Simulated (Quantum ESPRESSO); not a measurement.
# PtTe2: valence-band photoemission, part 7 of 16

Aim: the valence spectrum of PtTe2 from He I to hard X-rays, and which orbitals make each feature.

From the literature, measured:
- Band energy, type-II Dirac point, binding energy below Fermi level: 0.8 eV (ARPES (earlier work); rounded literature ARPES value quoted in the introduction). Quoted in “Topological Type-II Dirac Fermions Approaching the Fermi Level in a Transition Metal Dichalcogenide NiTe2”, 2018, arxiv:1808.07610.
- Band energy, type-II Dirac point, depth below the Fermi level: 0.8 eV (observed value quoted from earlier work; Rounded literature value quoted in passing; depth is relative to the Fermi level, so it depends on the doping of the cited sample.). Quoted in “Defect-induced helicity dependent terahertz emission in Dirac semimetal PtTe2 thin films”, 2024, pmc:10960839.
- Band energy, new 3D Dirac-like dispersion, seen near kz of D, relative to Fermi level: -1.4 eV (ARPES; flux-grown single crystal; Dirac-like feature marked by arrow in ARPES map; energy belongs to a kz near the bulk Dirac point D). “New three-dimensional dispersion in the type-II Dirac semimetals PtTe2 and PdTe2 revealed through Angle Resolved Photoemission Spectroscopy”, 2024, arxiv:2312.15371.

Quantum ESPRESSO 7.5; DFT, PBE, plane waves, ultrasoft GBRV pseudopotentials, scalar-relativistic (the session's first sound run).

So far. Step 5 (The base run: bands): Of the bands kept, 3 cross the Fermi level on this path. Step 6 (With spin–orbit coupling: self-consistent run): The run ends at a pressure of 9.37 GPa, with forces up to 1.1 eV/Å.

The database entry behind the starting cell differs from later determinations by our own check (about 0.4 % short, ideal inner coordinate), so it need not match the best structure at ambient conditions.

## 8. Projected DOS and spectra

Level of this step: DFT, PBE, plane waves, norm-conserving PseudoDojo pseudopotentials, with spin-orbit coupling (Quantum ESPRESSO).

projwfc.x splits the states by atom and shell, which the spectra need, since each shell has its own cross section.

Contents of projwfc.in:

```
&projwfc
  prefix = 'pes'
  outdir = './tmp'
  filpdos = 'pes'
  ngauss = 0
  degauss = 0.00588
  DeltaE = 0.05
  Emin = -15.48
  Emax = 26.52
/
```

On the command line:

```console
> OMP_NUM_THREADS=1 mpirun -n 4 projwfc.x -nk 4 -in projwfc.in > projwfc.out
```

The program printed:

```text
[banner, memory and clock lines left out]
Program PROJWFC v.7.5 starts

          URL

     ./tmp/pes.save/

     IMPORTANT: XC functional enforced from input :
     Exchange-correlation= PBE
                           (   1   4   3   4   0   0   0)
     Any further DFT definition will be discarded
     Please, verify this is what you really want

     G-vector sticks info

     Gaussian broadening (read from input): ngauss,degauss=   0    0.005880

     Calling projwave ....

  Problem Sizes
  natomwfc =           56
  nbnd     =           70
  nkstot   =          131
  npwx     =         6402
  nkb      =          130

     Atomic states used for projection
     (read from pseudopotential files):

     state #   1: atom   1 (Pt ), wfc  1 (l=0 j=0.5 m_j=-0.5)
     state #   2: atom   1 (Pt ), wfc  1 (l=0 j=0.5 m_j= 0.5)
     state #   3: atom   1 (Pt ), wfc  2 (l=1 j=1.5 m_j=-1.5)
     state #   4: atom   1 (Pt ), wfc  2 (l=1 j=1.5 m_j=-0.5)
     state #   5: atom   1 (Pt ), wfc  2 (l=1 j=1.5 m_j= 0.5)
     state #   6: atom   1 (Pt ), wfc  2 (l=1 j=1.5 m_j= 1.5)
     state #   7: atom   1 (Pt ), wfc  3 (l=1 j=0.5 m_j=-0.5)
     state #   8: atom   1 (Pt ), wfc  3 (l=1 j=0.5 m_j= 0.5)
     state #   9: atom   1 (Pt ), wfc  4 (l=2 j=2.5 m_j=-2.5)
     state #  10: atom   1 (Pt ), wfc  4 (l=2 j=2.5 m_j=-1.5)
     state #  11: atom   1 (Pt ), wfc  4 (l=2 j=2.5 m_j=-0.5)
     state #  12: atom   1 (Pt ), wfc  4 (l=2 j=2.5 m_j= 0.5)
     state #  13: atom   1 (Pt ), wfc  4 (l=2 j=2.5 m_j= 1.5)
     state #  14: atom   1 (Pt ), wfc  4 (l=2 j=2.5 m_j= 2.5)
     state #  15: atom   1 (Pt ), wfc  5 (l=2 j=1.5 m_j=-1.5)
     state #  16: atom   1 (Pt ), wfc  5 (l=2 j=1.5 m_j=-0.5)
     state #  17: atom   1 (Pt ), wfc  5 (l=2 j=1.5 m_j= 0.5)
     state #  18: atom   1 (Pt ), wfc  5 (l=2 j=1.5 m_j= 1.5)
     state #  19: atom   1 (Pt ), wfc  6 (l=0 j=0.5 m_j=-0.5)
     state #  20: atom   1 (Pt ), wfc  6 (l=0 j=0.5 m_j= 0.5)
     state #  21: atom   2 (Te ), wfc  1 (l=2 j=2.5 m_j=-2.5)
     state #  22: atom   2 (Te ), wfc  1 (l=2 j=2.5 m_j=-1.5)
     state #  23: atom   2 (Te ), wfc  1 (l=2 j=2.5 m_j=-0.5)
     state #  24: atom   2 (Te ), wfc  1 (l=2 j=2.5 m_j= 0.5)
     state #  25: atom   2 (Te ), wfc  1 (l=2 j=2.5 m_j= 1.5)
     state #  26: atom   2 (Te ), wfc  1 (l=2 j=2.5 m_j= 2.5)
     state #  27: atom   2 (Te ), wfc  2 (l=2 j=1.5 m_j=-1.5)
     state #  28: atom   2 (Te ), wfc  2 (l=2 j=1.5 m_j=-0.5)
     state #  29: atom   2 (Te ), wfc  2 (l=2 j=1.5 m_j= 0.5)
     state #  30: atom   2 (Te ), wfc  2 (l=2 j=1.5 m_j= 1.5)
     state #  31: atom   2 (Te ), wfc  3 (l=0 j=0.5 m_j=-0.5)
     state #  32: atom   2 (Te ), wfc  3 (l=0 j=0.5 m_j= 0.5)
     state #  33: atom   2 (Te ), wfc  4 (l=1 j=1.5 m_j=-1.5)
     state #  34: atom   2 (Te ), wfc  4 (l=1 j=1.5 m_j=-0.5)
     state #  35: atom   2 (Te ), wfc  4 (l=1 j=1.5 m_j= 0.5)
     state #  36: atom   2 (Te ), wfc  4 (l=1 j=1.5 m_j= 1.5)
     state #  37: atom   2 (Te ), wfc  5 (l=1 j=0.5 m_j=-0.5)
     state #  38: atom   2 (Te ), wfc  5 (l=1 j=0.5 m_j= 0.5)
     state #  39: atom   3 (Te ), wfc  1 (l=2 j=2.5 m_j=-2.5)
     state #  40: atom   3 (Te ), wfc  1 (l=2 j=2.5 m_j=-1.5)
     state #  41: atom   3 (Te ), wfc  1 (l=2 j=2.5 m_j=-0.5)
     state #  42: atom   3 (Te ), wfc  1 (l=2 j=2.5 m_j= 0.5)
     state #  43: atom   3 (Te ), wfc  1 (l=2 j=2.5 m_j= 1.5)
     state #  44: atom   3 (Te ), wfc  1 (l=2 j=2.5 m_j= 2.5)
     state #  45: atom   3 (Te ), wfc  2 (l=2 j=1.5 m_j=-1.5)
     state #  46: atom   3 (Te ), wfc  2 (l=2 j=1.5 m_j=-0.5)
     state #  47: atom   3 (Te ), wfc  2 (l=2 j=1.5 m_j= 0.5)
     state #  48: atom   3 (Te ), wfc  2 (l=2 j=1.5 m_j= 1.5)
     state #  49: atom   3 (Te ), wfc  3 (l=0 j=0.5 m_j=-0.5)
     state #  50: atom   3 (Te ), wfc  3 (l=0 j=0.5 m_j= 0.5)
     state #  51: atom   3 (Te ), wfc  4 (l=1 j=1.5 m_j=-1.5)
     state #  52: atom   3 (Te ), wfc  4 (l=1 j=1.5 m_j=-0.5)
     state #  53: atom   3 (Te ), wfc  4 (l=1 j=1.5 m_j= 0.5)
     state #  54: atom   3 (Te ), wfc  4 (l=1 j=1.5 m_j= 1.5)
     state #  55: atom   3 (Te ), wfc  5 (l=1 j=0.5 m_j=-0.5)
     state #  56: atom   3 (Te ), wfc  5 (l=1 j=0.5 m_j= 0.5)

 k =   0.0000000000  0.0000000000  0.0000000000
==== e(   1) =   -84.79864 eV ====
     psi = 0.495*[#   1]+0.495*[#   2]+0.001*[#  34]+0.001*[#  35]+0.001*[#  52]
          +0.001*[#  53]
    |psi|^2 = 1.000
==== e(   2) =   -84.79864 eV ====
     psi = 0.495*[#   1]+0.495*[#   2]+0.001*[#  34]+0.001*[#  35]+0.001*[#  52]
          +0.001*[#  53]
    |psi|^2 = 1.000
==== e(   3) =   -50.09472 eV ====
     psi = 0.499*[#   7]+0.499*[#   8]
    |psi|^2 = 1.000
==== e(   4) =   -50.09472 eV ====
     psi = 0.499*[#   7]+0.499*[#   8]
    |psi|^2 = 1.000
==== e(   5) =   -35.20173 eV ====
     psi = 0.498*[#   3]+0.498*[#   6]
    |psi|^2 = 1.000
==== e(   6) =   -35.20173 eV ====
     psi = 0.498*[#   3]+0.498*[#   6]
    |psi|^2 = 1.000
==== e(   7) =   -35.11451 eV ====
     psi = 0.499*[#   4]+0.499*[#   5]
    |psi|^2 = 1.000
==== e(   8) =   -35.11451 eV ====
     psi = 0.499*[#   4]+0.499*[#   5]
    |psi|^2 = 1.000
==== e(   9) =   -24.04482 eV ====
     psi = 0.250*[#  28]+0.250*[#  29]+0.250*[#  46]+0.250*[#  47]
    |psi|^2 = 1.000
==== e(  10) =   -24.04482 eV ====
     psi = 0.250*[#  28]+0.250*[#  29]+0.250*[#  46]+0.250*[#  47]
    |psi|^2 = 1.000
==== e(  11) =   -24.04480 eV ====
     psi = 0.250*[#  27]+0.250*[#  30]+0.250*[#  45]+0.250*[#  48]
    |psi|^2 = 1.000
==== e(  12) =   -24.04480 eV ====
     psi = 0.250*[#  27]+0.250*[#  30]+0.250*[#  45]+0.250*[#  48]
    |psi|^2 = 1.000
==== e(  13) =   -24.03659 eV ====
     psi = 0.250*[#  27]+0.250*[#  30]+0.250*[#  45]+0.250*[#  48]
    |psi|^2 = 1.000
==== e(  14) =   -24.03659 eV ====
     psi = 0.250*[#  27]+0.250*[#  30]+0.250*[#  45]+0.250*[#  48]
    |psi|^2 = 1.000
==== e(  15) =   -24.03212 eV ====
     psi = 0.250*[#  28]+0.250*[#  29]+0.250*[#  46]+0.250*[#  47]
    |psi|^2 = 1.000
==== e(  16) =   -24.03212 eV ====
     psi = 0.250*[#  28]+0.250*[#  29]+0.250*[#  46]+0.250*[#  47]
    |psi|^2 = 1.000
[...]
psi = 0.250*[#  22]+0.250*[#  25]+0.250*[#  40]+0.250*[#  43]
[...]
psi = 0.250*[#  22]+0.250*[#  25]+0.250*[#  40]+0.250*[#  43]
[...]
psi = 0.167*[#  21]+0.167*[#  26]+0.167*[#  39]+0.167*[#  44]+0.083*[#  23]
          +0.083*[#  24]+0.083*[#  41]+0.083*[#  42]
[...]
psi = 0.167*[#  21]+0.167*[#  26]+0.167*[#  39]+0.167*[#  44]+0.083*[#  23]
          +0.083*[#  24]+0.083*[#  41]+0.083*[#  42]
[...]
psi = 0.225*[#  21]+0.225*[#  26]+0.225*[#  39]+0.225*[#  44]+0.025*[#  23]
[...]
+0.004*[#  55]+0.004*[#  56]+0.002*[#  19]+0.002*[#  20]
[...]
+0.004*[#  55]+0.004*[#  56]+0.002*[#  19]+0.002*[#  20]
[...]
+0.001*[#   1]+0.001*[#   2]
[...]
+0.001*[#   1]+0.001*[#   2]
[...]
+0.022*[#  34]+0.022*[#  35]+0.022*[#  52]+0.022*[#  53]
[...]
+0.022*[#  34]+0.022*[#  35]+0.022*[#  52]+0.022*[#  53]
[...]
+0.001*[#  50]
[...]
+0.001*[#  50]
[...]
+0.001*[#  11]+0.001*[#  12]
[...]
+0.001*[#  11]+0.001*[#  12]
[...]
+0.001*[#  18]
[...]
+0.001*[#  18]
[...]
psi = 0.002*[#  19]+0.002*[#  20]
[...]
psi = 0.002*[#  19]+0.002*[#  20]
[...]
+0.001*[#  54]
[...]
+0.001*[#  54]
[...]
k =   0.0000000000  0.0000000000  0.1927513940
[...]
+0.002*[#  53]
[...]
+0.002*[#  53]
[...]
+0.002*[#  12]
[...]
+0.002*[#  12]
[...]
+0.031*[#  52]+0.031*[#  53]+0.018*[#  11]+0.018*[#  12]
[...]
+0.031*[#  52]+0.031*[#  53]+0.018*[#  11]+0.018*[#  12]
[...]
+0.014*[#  16]+0.014*[#  17]+0.014*[#  11]+0.014*[#  12]
[...]
+0.014*[#  16]+0.014*[#  17]+0.014*[#  11]+0.014*[#  12]
[...]
+0.001*[#  19]+0.001*[#  20]
[...]
+0.001*[#  19]+0.001*[#  20]
[...]
+0.001*[#  49]+0.001*[#  50]
[...]
+0.001*[#  49]+0.001*[#  50]
[...]
k =   0.0000000000  0.0000000000  0.2891270909
[...]
+0.009*[#  55]+0.009*[#  56]+0.006*[#  19]+0.006*[#  20]
[...]
+0.009*[#  55]+0.009*[#  56]+0.006*[#  19]+0.006*[#  20]
[...]
+0.023*[#  34]+0.023*[#  35]+0.023*[#  52]+0.023*[#  53]
[...]
+0.023*[#  34]+0.023*[#  35]+0.023*[#  52]+0.023*[#  53]
[...]
k =   0.0000000000  0.0000000000 -0.3855027879
[...]
psi = 0.003*[#  10]+0.003*[#  13]+0.001*[#  15]+0.001*[#  18]
[...]
psi = 0.003*[#  10]+0.003*[#  13]+0.001*[#  15]+0.001*[#  18]
[...]
psi = 0.003*[#   9]+0.003*[#  14]+0.001*[#  11]+0.001*[#  12]
[...]
psi = 0.003*[#   9]+0.003*[#  14]+0.001*[#  11]+0.001*[#  12]
[...]
k =   0.0000000000  0.0962250449  0.0000000000
[...]
psi = 0.250*[#  28]+0.250*[#  29]+0.250*[#  46]+0.250*[#  47]
[...]
psi = 0.250*[#  28]+0.250*[#  29]+0.250*[#  46]+0.250*[#  47]
[...]
psi = 0.248*[#  22]+0.248*[#  25]+0.248*[#  40]+0.248*[#  43]
[...]
psi = 0.248*[#  22]+0.248*[#  25]+0.248*[#  40]+0.248*[#  43]
[...]
+0.003*[#  31]+0.003*[#  32]+0.003*[#  49]+0.003*[#  50]
[...]
+0.003*[#  31]+0.003*[#  32]+0.003*[#  49]+0.003*[#  50]
[...]
+0.004*[#  16]+0.004*[#  17]+0.002*[#   1]+0.002*[#   2]
[...]
+0.004*[#  16]+0.004*[#  17]+0.002*[#   1]+0.002*[#   2]
[...]
k =   0.0000000000  0.0962250449  0.0963756970
[...]
+0.001*[#  53]
[...]
+0.001*[#  53]
[...]
psi = 0.174*[#  19]+0.174*[#  20
[... cut ...]
[...]
+0.001*[#  50]
[...]
+0.001*[#  50]
[...]
+0.001*[#  14]
[...]
+0.001*[#  14]
[...]
+0.003*[#  37]+0.003*[#  38]+0.003*[#  55]+0.003*[#  56]
[...]
+0.003*[#  37]+0.003*[#  38]+0.003*[#  55]+0.003*[#  56]
[...]
+0.002*[#  37]+0.002*[#  38]+0.002*[#  55]+0.002*[#  56]
[...]
+0.002*[#  37]+0.002*[#  38]+0.002*[#  55]+0.002*[#  56]
[...]
psi = 0.002*[#  19]+0.002*[#  20]
[...]
psi = 0.002*[#  19]+0.002*[#  20]
[...]
k =  -0.1666666667  0.4811252243 -0.2891270909
[...]
+0.002*[#  54]
[...]
+0.002*[#  54]
[...]
psi = 0.498*[#   7]+0.498*[#   8]
[...]
psi = 0.498*[#   7]+0.498*[#   8]
[...]
psi = 0.496*[#   3]+0.496*[#   6]
[...]
psi = 0.496*[#   3]+0.496*[#   6]
[...]
psi = 0.497*[#   4]+0.497*[#   5]
[...]
psi = 0.497*[#   4]+0.497*[#   5]
[...]
+0.018*[#  41]+0.018*[#  42]
[...]
+0.018*[#  41]+0.018*[#  42]
[...]
+0.018*[#  41]+0.018*[#  42]
[...]
+0.018*[#  41]+0.018*[#  42]
[...]
+0.028*[#  40]+0.028*[#  43]
[...]
+0.028*[#  40]+0.028*[#  43]
[...]
+0.034*[#  39]+0.034*[#  44]
[...]
+0.034*[#  39]+0.034*[#  44]
[...]
+0.001*[#  32]+0.001*[#  49]+0.001*[#  50]
    |psi|^2 = 0.995
==== e(  36) =     8.20957 eV ====
     psi = 0.060*[#  37]+0.060*[#  38]+0.060*[#  55]+0.060*[#  56]+0.059*[#  16]
[...]
+0.001*[#  32]+0.001*[#  49]+0.001*[#  50]
    |psi|^2 = 0.995
==== e(  37) =     8.98521 eV ====
     psi = 0.113*[#  15]+0.113*[#  18]+0.072*[#  16]+0.072*[#  17]+0.052*[#  37]
[...]
+0.009*[#  50]+0.009*[#  11]+0.009*[#  12]
    |psi|^2 = 0.992
==== e(  38) =     8.98521 eV ====
     psi = 0.113*[#  15]+0.113*[#  18]+0.072*[#  16]+0.072*[#  17]+0.052*[#  37]
[...]
+0.009*[#  50]+0.009*[#  11]+0.009*[#  12]
    |psi|^2 = 0.992
==== e(  39) =     9.57579 eV ====
     psi = 0.072*[#  33]+0.072*[#  36]+0.072*[#  51]+0.072*[#  54]+0.056*[#  16]
[...]
+0.003*[#  32]+0.003*[#  49]+0.003*[#  50]
    |psi|^2 = 0.989
==== e(  40) =     9.57579 eV ====
     psi = 0.072*[#  33]+0.072*[#  36]+0.072*[#  51]+0.072*[#  54]+0.056*[#  16]
[...]
+0.003*[#  32]+0.003*[#  49]+0.003*[#  50]
    |psi|^2 = 0.989
==== e(  41) =     9.87853 eV ====
     psi = 0.145*[#  15]+0.145*[#  18]+0.122*[#  16]+0.122*[#  17]+0.054*[#   9]
[...]
+0.019*[#  11]+0.019*[#  12]+0.017*[#  31]+0.017*[#  32]+0.017*[#  49]
          +0.017*[#  50]+0.015*[#  34]+0.015*[#  35]+0.015*[#  52]+0.015*[#  53]
          +0.011*[#  10]+0.011*[#  13]+0.009*[#  33]+0.009*[#  36]+0.009*[#  51]
          +0.009*[#  54]+0.008*[#  19]+0.008*[#  20]
    |psi|^2 = 0.992
==== e(  42) =     9.87853 eV ====
     psi = 0.145*[#  15]+0.145*[#  18]+0.122*[#  16]+0.122*[#  17]+0.054*[#   9]
          +0.054*[#  14]+0.028*[#  37]+0.028*[#  38]+0.028*[#  55]+0.028*[#  56]
          +0.019*[#  11]+0.019*[#  12]+0.017*[#  31]+0.017*[#  32]+0.017*[#  49]
          +0.017*[#  50]+0.015*[#  34]+0.015*[#  35]+0.015*[#  52]+0.015*[#  53]
          +0.011*[#  10]+0.011*[#  13]+0.009*[#  33]+0.009*[#  36]+0.009*[#  51]
          +0.009*[#  54]+0.008*[#  19]+0.008*[#  20]
    |psi|^2 = 0.992
==== e(  43) =    10.72626 eV ====
     psi = 0.146*[#  11]+0.146*[#  12]+0.077*[#  16]+0.077*[#  17]+0.068*[#  10]
          +0.068*[#  13]+0.050*[#   9]+0.050*[#  14]+0.040*[#  15]+0.040*[#  18]
          +0.031*[#  3
```

Run time: 6.3 s. Hardware: 4 MPI ranks of Arm Neoverse V1, shared host; 27 s of CPU time.

This step gave:

```yaml
share_of_occupied_states_in_no_projected_shell: 0.0123 of the occupied states in the window
dos_at_the_fermi_level: 1.142 states/eV/cell
```

The two runs compared:

```tsv
quantity	this run	base run	difference
DOS at the Fermi level (states/eV/cell)	1.142	1.1349	0.00710
```

(Part 7 of 16 ends here.)

[Logs are printed without paths, hosts, clocks, repeated set-up lines and the standing remarks that a program may print on its own settings, such as how far it seeks lower states.]

[Hosts, paths, dates, database ids (printed as entryN), source tags and the programs' standing remarks are cut or masked in the printed files.]

[Maps of the electrostatic potential energy from the unnamed code leave out the sawtooth potential of an applied field or a dipole correction, so their vacuum need not be flat; work functions include it.]

[Peak lists hold at most the 14 tallest peaks of each spectrum; further lines can be left out.]
